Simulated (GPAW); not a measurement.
The S K edge of atom 2 in HfS2 (P-3m1), with 3 Hf at 2.54 Å (pyramidal, site symmetry 3m), was computed in 2 ways: full core hole (charged cell) and no core hole. Program and functional: GPAW, LDA, without spin-orbit coupling, Gaussian full width 0.9 eV up to 4 eV, rising linearly to 3.5 eV at 25 eV; cells of 3 and 9 atoms (the run without a hole in the smaller).

Each run is counted from its own lowest empty level or Fermi level and scaled to a mean of 1 over its first 20 eV.

```
E (eV)  run 1  run 2
  -2.0   0.00   0.00
  -1.5   0.00   0.00
  -1.0   0.00   0.00
  -0.5   0.04   0.05
   0.0   0.23   0.24
   0.5   0.52   0.57
   1.0   0.70   0.80
   1.5   0.83   0.79
   2.0   1.08   0.99
   2.5   0.94   1.03
   3.0   0.48   0.55
   3.5   0.90   0.37
   4.0   1.95   0.96
   4.5   1.61   1.35
   5.0   1.13   1.14
   5.5   1.22   0.98
   6.0   1.38   1.23
   6.5   1.27   1.46
   7.0   1.04   1.32
   7.5   1.04   1.15
   8.0   1.27   1.20
   8.5   1.48   1.36
   9.0   1.57   1.53
   9.5   1.51   1.61
  10.0   1.35   1.59
  10.5   1.15   1.50
  11.0   0.96   1.33
  11.5   0.79   1.08
  12.0   0.68   0.85
  12.5   0.63   0.72
  13.0   0.64   0.69
  13.5   0.68   0.71
  14.0   0.74   0.75
  14.5   0.80   0.78
  15.0   0.84   0.82
  15.5   0.88   0.85
  16.0   0.91   0.89
  16.5   0.92   0.91
  17.0   0.92   0.92
  17.5   0.92   0.92
  18.0   0.91   0.92
  18.5   0.90   0.91
  19.0   0.90   0.90
  19.5   0.89   0.88
  20.0   0.88   0.86
  20.5   0.87   0.85
  21.0   0.85   0.83
  21.5   0.82   0.80
  22.0   0.80   0.78
  22.5   0.78   0.75
  23.0   0.76   0.73
  23.5   0.75   0.70
  24.0   0.75   0.68
  24.5   0.75   0.67
  25.0   0.76   0.67
  25.5   0.77   0.68
  26.0   0.79   0.70
  26.5   0.80   0.72
  27.0   0.82   0.73
  27.5   0.84   0.74
  28.0   0.86   0.74
  28.5   0.89   0.74
  29.0   0.93   0.75
  29.5   0.99   0.77
  30.0   1.05   0.80
  30.5   1.12   0.85
  31.0   1.19   0.91
  31.5   1.25   0.98
  32.0   1.30   1.05
```

Q: Which run is which?

Run 1: full core hole (charged cell) (area from −2 to 6 eV 6.2, main maxima 2.1 eV (1.10), 4.1 eV (2.00), 6.1 eV (1.39) and 9.1 eV (1.57)). Run 2: no core hole (area from −2 to 6 eV 5.2, main maxima 2.3 eV (1.08), 4.5 eV (1.35), 6.5 eV (1.46) and 9.6 eV (1.61)). With each curve scaled to its own mean, the area from −2 to 6 eV with the hole is 6.2 against 5.2, and the centre of weight from −1 to 20 eV moves by -0.3 eV: the hole pulls the absorber's empty states down.

Run times and hardware (GPAW, LDA, HfS2, cutoff 430 eV), all on 4 MPI ranks of Intel Xeon Platinum 8375C at 2.90GHz (Ice Lake), shared host:

| run | atoms | k-mesh | spectrum's k-mesh | empty bands | core hole | wall time |
| --- | --- | --- | --- | --- | --- | --- |
| SCF | 3 | 8×8×4 | – | – | – | 7.5 s |
| core-level spectrum | 3 | 8×8×4 | 7×7×4 | 50 | – | 13 s |
| core-level spectrum | 9 | 4×4×4 | 5×5×5 | 142 | FCH | 2.9 min |

[Banner, clock and machine lines of the logs are left out without a mark of their own.]

[Logs are printed without paths, hosts, clocks, repeated set-up lines and the standing remarks that a program may print on its own settings, such as how far it seeks lower states.]

[Hosts, paths, dates, database ids (printed as entryN), source tags and the programs' standing remarks are cut or masked in the printed files.]

[Lists of maxima count a maximum above −3 eV only where it reaches 4 % of the highest in the window and stands out from its surroundings by 2 % of it (1.5 % where it reaches 55 %); shoulders and weaker maxima are passed over, and of the rest the first, up to two pre-edge ones and the few strongest are named.]
